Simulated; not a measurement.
# Si3N4 (P6_3/m): Sr_Si, q = 0

Aim: the structure, spin and electronic states of Sr_Si in Si3N4 (P6_3/m) with charge 0. The model is a cell of 126 host atoms with 1 Si taken out and 1 Sr put in.

Calculated with an electronic-structure code; plane-wave PAW DFT, PBEsol; relaxation and single points of a defect supercell.

### Step 1. Set-up

The cell holds 126 atoms: 53 Si, 72 N and 1 Sr. Cell: a = 13.206 Å, b = 13.206 Å, c = 8.731 Å, α = 90.0°, β = 90.0°, γ = 120.0°. It derives from Si3N4 (space group P6_3/m). Nearest the centre at fractional (0.353, 0.473, 0.583): Sr44 at 0.00 Å, N62 at 1.73 Å, N113 at 1.74 Å, N71 at 1.74 Å, N67 at 1.74 Å, Si86 at 2.91 Å, Si2 at 2.91 Å, Si56 at 3.00 Å.

Screening for the image-charge correction: ε∞ = (4.29, 4.29, 4.37), ε0 = (8.29, 8.29, 8.25), from a response run on this crystal (DFPT, PBEsol) at that run's own cell.

The cell's shortest repeat is 8.7 Å.

### Step 2. Geometry, PBEsol

Random displacements of about 0.05 Å break the site symmetry at the start, so that the relaxation can reach a distorted minimum if there is one. Forces are taken at one point at (¼, ¼, ¼).

The input, q0.relax/input.yaml:

```yaml
crystal:
  lattice:
    - [11.43668588, 6.60297367, 0.0]
    - [-11.43668588, 6.60297367, 0.0]
    - [0.0, 0.0, 8.73076733]
  atoms:
    - { symbol: Si, position: [0.01950046, 0.80655545, 0.25] }
    - { symbol: Si, position: [0.3528338, 0.47322211, 0.25] }
    - { symbol: Si, position: [0.68616713, 0.13988878, 0.25] }
    - { symbol: Si, position: [0.21294502, 0.01950046, 0.08333333] }
    - { symbol: Si, position: [0.54627835, 0.68616713, 0.08333333] }
    - { symbol: Si, position: [0.87961168, 0.3528338, 0.08333333] }
    - { symbol: Si, position: [0.13988878, 0.45372165, 0.08333333] }
    - { symbol: Si, position: [0.47322211, 0.12038832, 0.08333333] }
    - { symbol: Si, position: [0.80655545, 0.78705498, 0.08333333] }
    - { symbol: Si, position: [0.19344455, 0.21294502, 0.25] }
    - { symbol: Si, position: [0.52677789, 0.87961168, 0.25] }
    - { symbol: Si, position: [0.86011122, 0.54627835, 0.25] }
    - { symbol: Si, position: [0.12038832, 0.6471662, 0.25] }
    - { symbol: Si, position: [0.45372165, 0.31383287, 0.25] }
    - { symbol: Si, position: [0.78705498, 0.98049954, 0.25] }
    - { symbol: Si, position: [0.31383287, 0.86011122, 0.08333333] }
    - { symbol: Si, position: [0.6471662, 0.52677789, 0.08333333] }
    - { symbol: Si, position: [0.98049954, 0.19344455, 0.08333333] }
    - { symbol: "N", position: [0.0, 0.66666667, 0.25] }
    - { symbol: "N", position: [0.33333333, 0.33333333, 0.25] }
    - { symbol: "N", position: [0.66666667, 0.0, 0.25] }
    - { symbol: "N", position: [0.0, 0.33333333, 0.08333333] }
    - { symbol: "N", position: [0.33333333, 0.0, 0.08333333] }
    - { symbol: "N", position: [0.66666667, 0.66666667, 0.08333333] }
    - { symbol: "N", position: [0.21345843, 0.45653274, 0.25] }
    - { symbol: "N", position: [0.54679176, 0.12319941, 0.25] }
    - { symbol: "N", position: [0.8801251, 0.78986608, 0.25] }
    - { symbol: "N", position: [0.09025902, 0.8801251, 0.08333333] }
    - { symbol: "N", position: [0.42359235, 0.54679176, 0.08333333] }
    - { symbol: "N", position: [0.75692569, 0.21345843, 0.08333333] }
    - { symbol: "N", position: [0.12319941, 0.57640765, 0.08333333] }
    - { symbol: "N", position: [0.45653274, 0.24307431, 0.08333333] }
    - { symbol: "N", position: [0.78986608, 0.90974098, 0.08333333] }
    - { symbol: "N", position: [0.21013392, 0.09025902, 0.25] }
    - { symbol: "N", position: [0.54346726, 0.75692569, 0.25] }
    - { symbol: "N", position: [0.87680059, 0.42359235, 0.25] }
    - { symbol: "N", position: [0.1198749, 0.21013392, 0.08333333] }
    - { symbol: "N", position: [0.45320824, 0.87680059, 0.08333333] }
    - { symbol: "N", position: [0.78654157, 0.54346726, 0.08333333] }
    - { symbol: "N", position: [0.24307431, 0.78654157, 0.25] }
    - { symbol: "N", position: [0.57640765, 0.45320824, 0.25] }
    - { symbol: "N", position: [0.90974098, 0.1198749, 0.25] }
    - { symbol: Si, position: [0.01950046, 0.80655545, 0.58333333] }
    - { symbol: Sr, position: [0.3528338, 0.47322211, 0.58333333] }
    - { symbol: Si, position: [0.68616713, 0.13988878, 0.58333333] }
    - { symbol: Si, position: [0.21294502, 0.01950046, 0.41666667] }
    - { symbol: Si, position: [0.54627835, 0.68616713, 0.41666667] }
    - { symbol: Si, position: [0.87961168, 0.3528338, 0.41666667] }
    - { symbol: Si, position: [0.13988878, 0.45372165, 0.41666667] }
    - { symbol: Si, position: [0.47322211, 0.12038832, 0.41666667] }
    - { symbol: Si, position: [0.80655545, 0.78705498, 0.41666667] }
    - { symbol: Si, position: [0.19344455, 0.21294502, 0.58333333] }
    - { symbol: Si, position: [0.52677789, 0.87961168, 0.58333333] }
    - { symbol: Si, position: [0.86011122, 0.54627835, 0.58333333] }
    - { symbol: Si, position: [0.12038832, 0.6471662, 0.58333333] }
    - { symbol: Si, position: [0.45372165, 0.31383287, 0.58333333] }
    - { symbol: Si, position: [0.78705498, 0.98049954, 0.58333333] }
    - { symbol: Si, position: [0.31383287, 0.86011122, 0.41666667] }
    - { symbol: Si, position: [0.6471662, 0.52677789, 0.41666667] }
    - { symbol: Si, position: [0.98049954, 0.19344455, 0.41666667] }
    - { symbol: "N", position: [0.0, 0.66666667, 0.58333333] }
    - { symbol: "N", position: [0.33333333, 0.33333333, 0.58333333] }
    - { symbol: "N", position: [0.66666667, 0.0, 0.58333333] }
    - { symbol: "N", position: [0.0, 0.33333333, 0.41666667] }
    - { symbol: "N", position: [0.33333333, 0.0, 0.41666667] }
    - { symbol: "N", position: [0.66666667, 0.66666667, 0.41666667] }
    - { symbol: "N", position: [0.21345843, 0.45653274, 0.58333333] }
    - { symbol: "N", position: [0.54679176, 0.12319941, 0.58333333] }
    - { symbol: "N", position: [0.8801251, 0.78986608, 0.58333333] }
    - { symbol: "N", position: [0.09025902, 0.8801251, 0.41666667] }
    - { symbol: "N", position: [0.42359235, 0.54679176, 0.41666667] }
    - { symbol: "N", position: [0.75692569, 0.21345843, 0.41666667] }
    - { symbol: "N", position: [0.12319941, 0.57640765, 0.41666667] }
    - { symbol: "N", position: [0.45653274, 0.24307431, 0.41666667] }
    - { symbol: "N", position: [0.78986608, 0.90974098, 0.41666667] }
    - { symbol: "N", position: [0.21013392, 0.09025902, 0.58333333] }
    - { symbol: "N", position: [0.54346726, 0.75692569, 0.58333333] }
    - { symbol: "N", position: [0.87680059, 0.42359235, 0.58333333] }
    - { symbol: "N", position: [0.1198749, 0.21013392, 0.41666667] }
    - { symbol: "N", position: [0.45320824, 0.87680059, 0.41666667] }
    - { symbol: "N", position: [0.78654157, 0.54346726, 0.41666667] }
    - { symbol: "N", position: [0.24307431, 0.78654157, 0.58333333] }
    - { symbol: "N", position: [0.57640765, 0.45320824, 0.58333333] }
    - { symbol: "N", position: [0.90974098, 0.1198749, 0.58333333] }
    - { symbol: Si, position: [0.01950046, 0.80655545, 0.91666667] }
    - { symbol: Si, position: [0.3528338, 0.47322211, 0.91666667] }
    - { symbol: Si, position: [0.68616713, 0.13988878, 0.91666667] }
    - { symbol: Si, position: [0.21294502, 0.01950046, 0.75] }
    - { symbol: Si, position: [0.54627835, 0.68616713, 0.75] }
    - { symbol: Si, position: [0.87961168, 0.3528338, 0.75] }
    - { symbol: Si, position: [0.13988878, 0.45372165, 0.75] }
    - { symbol: Si, position: [0.47322211, 0.12038832, 0.75] }
    - { symbol: Si, position: [0.80655545, 0.78705498, 0.75] }
    - { symbol: Si, position: [0.19344455, 0.21294502, 0.91666667] }
    - { symbol: Si, position: [0.52677789, 0.87961168, 0.91666667] }
    - { symbol: Si, position: [0.86011122, 0.54627835, 0.91666667] }
    - { symbol: Si, position: [0.12038832, 0.6471662, 0.91666667] }
    - { symbol: Si, position: [0.45372165, 0.31383287, 0.91666667] }
    - { symbol: Si, position: [0.78705498, 0.98049954, 0.91666667] }
    - { symbol: Si, position: [0.31383287, 0.86011122, 0.75] }
    - { symbol: Si, position: [0.6471662, 0.52677789, 0.75] }
    - { symbol: Si, position: [0.98049954, 0.19344455, 0.75] }
    - { symbol: "N", position: [0.0, 0.66666667, 0.91666667] }
    - { symbol: "N", position: [0.33333333, 0.33333333, 0.91666667] }
    - { symbol: "N", position: [0.66666667, 0.0, 0.91666667] }
    - { symbol: "N", position: [0.0, 0.33333333, 0.75] }
    - { symbol: "N", position: [0.33333333, 0.0, 0.75] }
    - { symbol: "N", position: [0.66666667, 0.66666667, 0.75] }
    - { symbol: "N", position: [0.21345843, 0.45653274, 0.91666667] }
    - { symbol: "N", position: [0.54679176, 0.12319941, 0.91666667] }
    - { symbol: "N", position: [0.8801251, 0.78986608, 0.91666667] }
    - { symbol: "N", position: [0.09025902, 0.8801251, 0.75] }
    - { symbol: "N", position: [0.42359235, 0.54679176, 0.75] }
    - { symbol: "N", position: [0.75692569, 0.21345843, 0.75] }
    - { symbol: "N", position: [0.12319941, 0.57640765, 0.75] }
    - { symbol: "N", position: [0.45653274, 0.24307431, 0.75] }
    - { symbol: "N", position: [0.78986608, 0.90974098, 0.75] }
    - { symbol: "N", position: [0.21013392, 0.09025902, 0.91666667] }
    - { symbol: "N", position: [0.54346726, 0.75692569, 0.91666667] }
    - { symbol: "N", position: [0.87680059, 0.42359235, 0.91666667] }
    - { symbol: "N", position: [0.1198749, 0.21013392, 0.75] }
    - { symbol: "N", position: [0.45320824, 0.87680059, 0.75] }
    - { symbol: "N", position: [0.78654157, 0.54346726, 0.75] }
    - { symbol: "N", position: [0.24307431, 0.78654157, 0.91666667] }
    - { symbol: "N", position: [0.57640765, 0.45320824, 0.91666667] }
    - { symbol: "N", position: [0.90974098, 0.1198749, 0.91666667] }
  host:
    repeats: [1, 1, 3]
    atoms:
      - { symbol: Si, position: [0.01950046, 0.80655545, 0.75] }
      - { symbol: Si, position: [0.3528338, 0.47322211, 0.75] }
      # ... 40 more atoms of the perfect host
basis:
  ecutwfc: 420
  xc_grid: 2
hamiltonian:
  xc: pbesol
  pseudopotentials: { kind: paw, paw: { folder: soft_1 }, xc_functional: pbe }
kpoints:
  mp_grid: { grid: [1, 1, 1], shift: [0.25, 0.25, 0.25] }
scf:
  occupations: { method: fixed }
  max_iter: 100
output:
  forces: true
  charged_corrections:
    epsilon: [4.29, 4.29, 4.37]
    static_epsilon: [8.29, 8.29, 8.25]
    defect_position: [0.352834, 0.473222, 0.583333]
relax:
  f_tol: 0.02
  max_steps: 80
  random_displacement: { amplitude: 0.05, seed: 3149 }
checkpoint:
  write: "../q0.relax.run"
  compress: false
  write_wavefunctions: true
  write_every: 100000
```

Run with:

```sh
> dft run input.yaml --threads 4 --pin off --max-ram 15073MiB --backend cpu --events-out ev --progress --plain --runs-dir out
```

Numbers of over 12 decimals in the logs are rounded to 6 here.

Log:

```text
[... repeated set-up lines and file paths are left out, and long positions are rounded to six places ...]
Engine: dft, aarch64-unknown-linux-gnu
Pseudopotentials: kind: paw
Pseudopotential: Si, paw, valence charge 4, recommended cutoff 420 eV (normal), soft_1/Si.paw
Pseudopotential: N, paw, valence charge 5, recommended cutoff 420 eV (normal), soft_1/N.paw
Pseudopotential: Sr, paw, valence charge 10, recommended cutoff 420 eV (normal), soft_1/Sr.paw
Functional definition: PBEsol
  exchange = pbesol_x
  correlation = pbesol_c
Crystal: 126 atoms, lattice volume = 1318.628 Å³
Basis set: ecut = 420 eV, 25805 PW (Γ), exchange–correlation on 180×180×120 points (8 copies of the dense FFT grid, shifted against one another)
Bands: 417, of which v1, the nominal top of the filled ones, is band 291 counted from 1 (290 counted from 0)
Symmetry: 1 space group operations
k-points: 1
Non-local potential: Si, projectors of the file, l = 0: 2, l = 1: 2, l = 2: 1
Non-local potential: N, projectors of the file, l = 0: 2, l = 1: 2, l = 2: 1
Non-local potential: Sr, projectors of the file, l = 0: 3, l = 1: 2, l = 2: 2
PAW form: soft (Blöchl's): semilocal exchange-correlation on the pseudo side does not see the compensation charge
PAW frozen core: Si, regenerated for the run's functional, and the local potential with it (the file was generated under x = pbe(κ = 0.804, μ = 0.219515), c = pbe(β = 0.066725))
PAW frozen core: N, regenerated for the run's functional, and the local potential with it (the file was generated under x = pbe(κ = 0.804, μ = 0.219515), c = pbe(β = 0.066725))
PAW frozen core: Sr, regenerated for the run's functional, and the local potential with it (the file was generated under x = pbe(κ = 0.804, μ = 0.219515), c = pbe(β = 0.066725))
PAW one-centre angular grid: Si, 110 points (default); XC on 64 Gauss nodes
PAW one-centre angular grid: N, 110 points (default); XC on 64 Gauss nodes
PAW one-centre angular grid: Sr, 110 points (default); XC on 64 Gauss nodes
Initial density: superposition of atomic densities (chi_scale 0.1, normalization cell, long waves kept (reshape's long-wave potential 0.39 eV rms))
Initial wavefunctions: pseudopotential atomic-orbital guess
Functional: x = pbesol(κ = 0.804, μ = 0.123457), c = pbesol(β = 0.046)
SCF iter   1: F=—  HF=-63922.572992 eV  |F-HF|=—  |Δ(HF+E_count)|=         —  Δρ=1.51e-1  dr2=3.71e2  ethr=3.10e-3  ⟨swp⟩=8.0  Hψ=1582  notcnv=0  defer=123
preconditioner: auto → Resta (q_TF=auto, 2.381 Å⁻¹)  ε∞=3.6  [insulator: Δε(μ)=0.073 eV  Ē_g=15.348 eV  n_scr=282 (ndim 8)  ℏωp=24.6 eV  f_vac=0.009  ε∞_Penn≈3.6]
SCF iter   2: F=—  HF=-63815.813533 eV  |F-HF|=—  |Δ(HF+E_count)|=    1.07e2  Δρ=5.19e-2  dr2=2.30e1  ethr=3.10e-3  ⟨swp⟩=5.0  Hψ=949  notcnv=0  defer=124
SCF iter   3: F=—  HF=-63811.236948 eV  |F-HF|=—  |Δ(HF+E_count)|=    4.58e0  Δρ=2.72e-2  dr2=5.92e0  ethr=3.10e-3  ⟨swp⟩=3.0  Hψ=723  notcnv=0  defer=123
SCF iter   4: F=—  HF=-63811.506045 eV  |F-HF|=—  |Δ(HF+E_count)|=   2.69e-1  Δρ=2.38e-2  dr2=6.84e0  ethr=1.02e-3  ⟨swp⟩=5.0  Hψ=600  notcnv=0  defer=123
SCF iter   5: F=—  HF=-63810.479696 eV  |F-HF|=—  |Δ(HF+E_count)|=    1.03e0  Δρ=8.56e-3  dr2=7.93e-1  ethr=1.02e-3  ⟨swp⟩=3.0  Hψ=720  notcnv=0  defer=123
SCF iter   6: F=—  HF=-63810.403840 eV  |F-HF|=—  |Δ(HF+E_count)|=   7.59e-2  Δρ=8.57e-3  dr2=5.45e-1  ethr=1.36e-4  ⟨swp⟩=3.0  Hψ=588  notcnv=0  defer=124
SCF iter   7: F=—  HF=-63810.563718 eV  |F-HF|=—  |Δ(HF+E_count)|=   1.60e-1  Δρ=1.24e-2  dr2=1.12e0  ethr=9.36e-5  ⟨swp⟩=3.0  Hψ=591  notcnv=0  defer=124
SCF iter   8: F=—  HF=-63810.474944 eV  |F-HF|=—  |Δ(HF+E_count)|=   8.88e-2  Δρ=9.98e-3  dr2=7.19e-1  ethr=9.36e-5  ⟨swp⟩=3.0  Hψ=515  notcnv=0  defer=124
SCF iter   9: F=—  HF=-63810.400212 eV  |F-HF|=—  |Δ(HF+E_count)|=   7.47e-2  Δρ=4.76e-3  dr2=1.95e-1  ethr=9.36e-5  ⟨swp⟩=3.0  Hψ=588  notcnv=0  defer=124
SCF iter  10: F=—  HF=-63810.427946 eV  |F-HF|=—  |Δ(HF+E_count)|=   2.77e-2  Δρ=1.43e-2  dr2=1.26e0  ethr=3.35e-5  ⟨swp⟩=3.0  Hψ=588  notcnv=0  defer=123  recentre
SCF iter  11: F=—  HF=-63810.396439 eV  |F-HF|=—  |Δ(HF+E_count)|=   3.15e-2  Δρ=5.82e-3  dr2=2.48e-1  ethr=3.35e-5  ⟨swp⟩=2.0  Hψ=427  notcnv=0  defer=123
SCF iter  12: F=—  HF=-63810.415497 eV  |F-HF|=—  |Δ(HF+E_count)|=   1.91e-2  Δρ=7.78e-3  dr2=4.39e-1  ethr=3.35e-5  ⟨swp⟩=3.0  Hψ=587  notcnv=0  defer=122
SCF iter  13: F=—  HF=-63810.401867 eV  |F-HF|=—  |Δ(HF+E_count)|=   1.36e-2  Δρ=5.90e-3  dr2=2.58e-1  ethr=3.35e-5  ⟨swp⟩=2.0  Hψ=296  notcnv=0  defer=123
SCF iter  14: F=—  HF=-63810.392192 eV  |F-HF|=—  |Δ(HF+E_count)|=   9.67e-3  Δρ=2.50e-3  dr2=4.35e-2  ethr=3.35e-5  ⟨swp⟩=1.0  Hψ=295  notcnv=0  defer=122
SCF iter  15: F=—  HF=-63810.390097 eV  |F-HF|=—  |Δ(HF+E_count)|=   2.09e-3  Δρ=1.21e-3  dr2=9.72e-3  ethr=7.47e-6  ⟨swp⟩=2.0  Hψ=296  notcnv=0  defer=122
SCF iter  16: F=—  HF=-63810.391549 eV  |F-HF|=—  |Δ(HF+E_count)|=   1.45e-3  Δρ=1.02e-2  dr2=7.63e-1  ethr=1.67e-6  ⟨swp⟩=2.0  Hψ=587  notcnv=0  defer=122
SCF iter  17: F=—  HF=-63810.390201 eV  |F-HF|=—  |Δ(HF+E_count)|=   1.35e-3  Δρ=3.25e-3  dr2=7.81e-2  ethr=1.67e-6  ⟨swp⟩=2.0  Hψ=587  notcnv=0  defer=122
SCF iter  18: F=—  HF=-63810.389407 eV  |F-HF|=—  |Δ(HF+E_count)|=   7.94e-4  Δρ=2.21e-3  dr2=3.59e-2  ethr=1.67e-6  ⟨swp⟩=1.0  Hψ=295  notcnv=0  defer=122
[...]
SCF iter  27: F=—  HF=-63810.388420 eV  |F-HF|=—  |Δ(HF+E_count)|=   8.30e-7  Δρ=5.84e-5  dr2=2.53e-5  ethr=4.06e-8  ⟨swp⟩=1.0  Hψ=295  notcnv=0  defer=122
SCF iter  28: F=—  HF=-63810.388420 eV  |F-HF|=—  |Δ(HF+E_count)|=   6.34e-8  Δρ=4.04e-5  dr2=1.22e-5  ethr=4.35e-9  ⟨swp⟩=1.0  Hψ=295  notcnv=0  defer=122
SCF iter  29: F=-63810.388419 eV  HF=-63810.388420 eV  |F-HF|=8.15e-7  |Δ(HF+E_count)|=   9.03e-8  Δρ=1.33e-5  dr2=1.21e-6  ethr=1.72e-9  ⟨swp⟩=3.0  Hψ=1002  notcnv=0
SCF 1 converged in 29 iterations: F = -63810.388419 eV  dr2 = 1.21e-6
  greatest PAW one-centre occupation: 0.992 electrons in one spin orbital (limit 2), on the Sr atom at site 43 (counted from 0), in its partial waves of l = 0
relax step   1: F+E_penalty+E_count = -63810.38841895 eV  Δ(F+E_penalty+E_count) = +0.000e0 eV  max|allowed force component| = 1.408e1 eV/Å  Δτ_max = 0.0000 Å  (29 SCF iters, dr2 threshold 1.00e-5 eV, accepted)
[...]
relax step   2: F+E_penalty+E_count = -63820.22274104 eV  Δ(F+E_penalty+E_count) = -9.834e0 eV  max|allowed force component| = 7.603e0 eV/Å  Δτ_max = 0.1948 Å  (8 SCF iters, dr2 threshold 1.00e-4 eV, accepted)
relax step   3: F+E_penalty+E_count = -63824.97892211 eV  Δ(F+E_penalty+E_count) = -4.756e0 eV  max|allowed force component| = 3.199e0 eV/Å  Δτ_max = 0.1947 Å  (11 SCF iters, dr2 threshold 1.00e-4 eV, accepted)
relax step   4: F+E_penalty+E_count = -63826.46266034 eV  Δ(F+E_penalty+E_count) = -1.484e0 eV  max|allowed force component| = 5.722e-1 eV/Å  Δτ_max = 0.1948 Å  (14 SCF iters, dr2 threshold 1.00e-4 eV, accepted)
relax step   5: F+E_penalty+E_count = -63826.66356432 eV  Δ(F+E_penalty+E_count) = -2.009e-1 eV  max|allowed force component| = 8.494e-1 eV/Å  Δτ_max = 0.2000 Å  (11 SCF iters, dr2 threshold 2.05e-5 eV, accepted)
relax step   6: F+E_penalty+E_count = -63826.72470606 eV  Δ(F+E_penalty+E_count) = -6.114e-2 eV  max|allowed force component| = 3.597e-1 eV/Å  Δτ_max = 0.1248 Å  (11 SCF iters, dr2 threshold 4.51e-5 eV, accepted)
relax step   7: F+E_penalty+E_count = -63826.75519692 eV  Δ(F+E_penalty+E_count) = -3.049e-2 eV  max|allowed force component| = 1.623e-1 eV/Å  Δτ_max = 0.0475 Å  (8 SCF iters, dr2 threshold 2.32e-5 eV, accepted)
relax step   8: F+E_penalty+E_count = -63826.75867675 eV  Δ(F+E_penalty+E_count) = -3.480e-3 eV  max|allowed force component| = 4.673e-2 eV/Å  Δτ_max = 0.0181 Å  (8 SCF iters, dr2 threshold 4.72e-6 eV, accepted)
relax step   9: F+E_penalty+E_count = -63826.75963170 eV  Δ(F+E_penalty+E_count) = -9.549e-4 eV  max|allowed force component| = 2.495e-2 eV/Å  Δτ_max = 0.0111 Å  (9 SCF iters, accepted)
[...]
relax step  10: F+E_penalty+E_count = -63826.75989293 eV  Δ(F+E_penalty+E_count) = -2.612e-4 eV  max|allowed force component| = 1.359e-2 eV/Å  Δτ_max = 0.0082 Å  (9 SCF iters, accepted)
NSCF: frozen V_eff on 1 k-points
the band table was solved once a step of the walk had ended and its energy, with any forces and stress, was formed, with the checks that follow a solve (2212 applications of the Hamiltonian). They found nothing against the state; [...]
SCF converged after 9 iterations
Free energy (F): -63826.759893 eV
Harris-Foulkes:  -63826.759893 eV  (|F-HF|=1.14e-8)
Internal energy: -63826.759893 eV  (E = F + TS)
E sigma→0 (E₀):  -63826.759893 eV
Fermi energy:    8.199552 eV
--- Per-component energies (eV) ---
  E_band       = 467.478815
  E_kinetic    = 12169.675722
  E_local      = -18770.371384  (includes V_loc(G=0)·N_el)
  E_nonlocal   = 3895.145784
  E_hartree    = 6532.530447
  E_xc         = -7500.960722
  E_vxc        = -8250.826394  (∫ρ·V_xc dr)
  E_paw        = -37939.260060  (= ΣΔE_a)
  E_vpaw       = -1641.270269  (= ΣTr[D̂ρ^β])
  E_aug_tail   = 0.064766  (compensation charges beyond the density's cutoff)
  E_ewald      = -22217.414627
  E_core_change = 3.830180  (= ΣΔE_core)
  E_smearing   = -0.000000  (= −TS)
  E_closure    = -0.000000  (closes the sum)
  Σ components = -63826.759893   (vs F -63826.759893, Δ=0.00e0)
--- Forces (eV/Å), atoms counted from 1 ---
  atom   1  Si     0.00154211     0.00059634    -0.00119911
  atom   2  Si     0.00763860    -0.00294715    -0.00020939
  [... 41 atoms left out ...]
  atom  44  Sr    -0.00112367    -0.00040678    -0.00317089
  [... 2 atoms left out ...]
  atom  47  Si     0.00757620     0.00391067    -0.00063180
  [... 4 atoms left out ...]
  atom  52  Si    -0.00418974     0.00285072    -0.00495225
  [... 3 atoms left out ...]
  atom  56  Si     0.00001380    -0.00474303    -0.00359829
  [... 5 atoms left out ...]
  atom  62  N     -0.00082056     0.00625069     0.00670719
  [... 4 atoms left out ...]
  atom  67  N     -0.00206605    -0.00048468     0.00228975
  [... 3 atoms left out ...]
  atom  71  N     -0.01359237     0.00495215     0.00048989
  [... 14 atoms left out ...]
  atom  86  Si    -0.00183658    -0.00461177     0.00092156
  [... 26 atoms left out ...]
  atom 113  N      0.00289846     0.00247671     0.00757016
  [... 13 atoms left out ...]
  max |Σ_I F_I| component: 5.65e-5 eV/Å
--- Band table (eV) ---
  k-point 0: bands = ["-23.6982", "-9.8159", "-9.6754", "-9.5342", [... 409 left out ...] "17.2132", "17.2457", "17.2934", "17.3164"]
--- Relaxed structure (10 steps of the walk, 10 accepted, 0 SCFs on fresh bases) ---
  F+E_penalty+E_count = -63826.75989293 eV   max|allowed force component| = 1.359e-2 eV/Å
  atoms:
    - { symbol: Si, position: [0.017952, 0.804856, 0.247674] }
    - { symbol: Si, position: [0.350556, 0.480896, 0.236228] }
    [... 41 atoms left out ...]
    - { symbol: Sr, position: [0.365327, 0.453198, 0.553254] }
    [... 2 atoms left out ...]
    - { symbol: Si, position: [0.557382, 0.700510, 0.408918] }
    [... 4 atoms left out ...]
    - { symbol: Si, position: [0.178130, 0.192606, 0.587838] }
    [... 3 atoms left out ...]
    - { symbol: Si, position: [0.463724, 0.301635, 0.589067] }
    [... 5 atoms left out ...]
    - { symbol: N, position: [0.323628, 0.273953, 0.605153] }
    [... 4 atoms left out ...]
    - { symbol: N, position: [0.195091, 0.452871, 0.581774] }
    [... 3 atoms left out ...]
    - { symbol: N, position: [0.430338, 0.580602, 0.369659] }
    [... 14 atoms left out ...]
    - { symbol: Si, position: [0.352798, 0.477907, 0.911469] }
    [... 26 atoms left out ...]
    - { symbol: N, position: [0.436910, 0.558164, 0.769600] }
    [... 13 atoms left out ...]
```

Run time: 7.4 min. Hardware: 4 threads of Arm Neoverse V1, shared host; peak memory 3.1 GiB.

(Part 1 of 2 ends here.)

[Logs are printed without paths, hosts, clocks, repeated set-up lines and the standing remarks that a program may print on its own settings, such as how far it seeks lower states.]

[Hosts, paths, dates, database ids (printed as entryN), source tags and the programs' standing remarks are cut or masked in the printed files.]

[A defect's name tells the site on which it was built; relaxed atoms can leave that site.]

[For some hosts the program warned that the k-mesh of the response run may be too coarse for force constants and the static dielectric constant; such warnings are not shown here.]
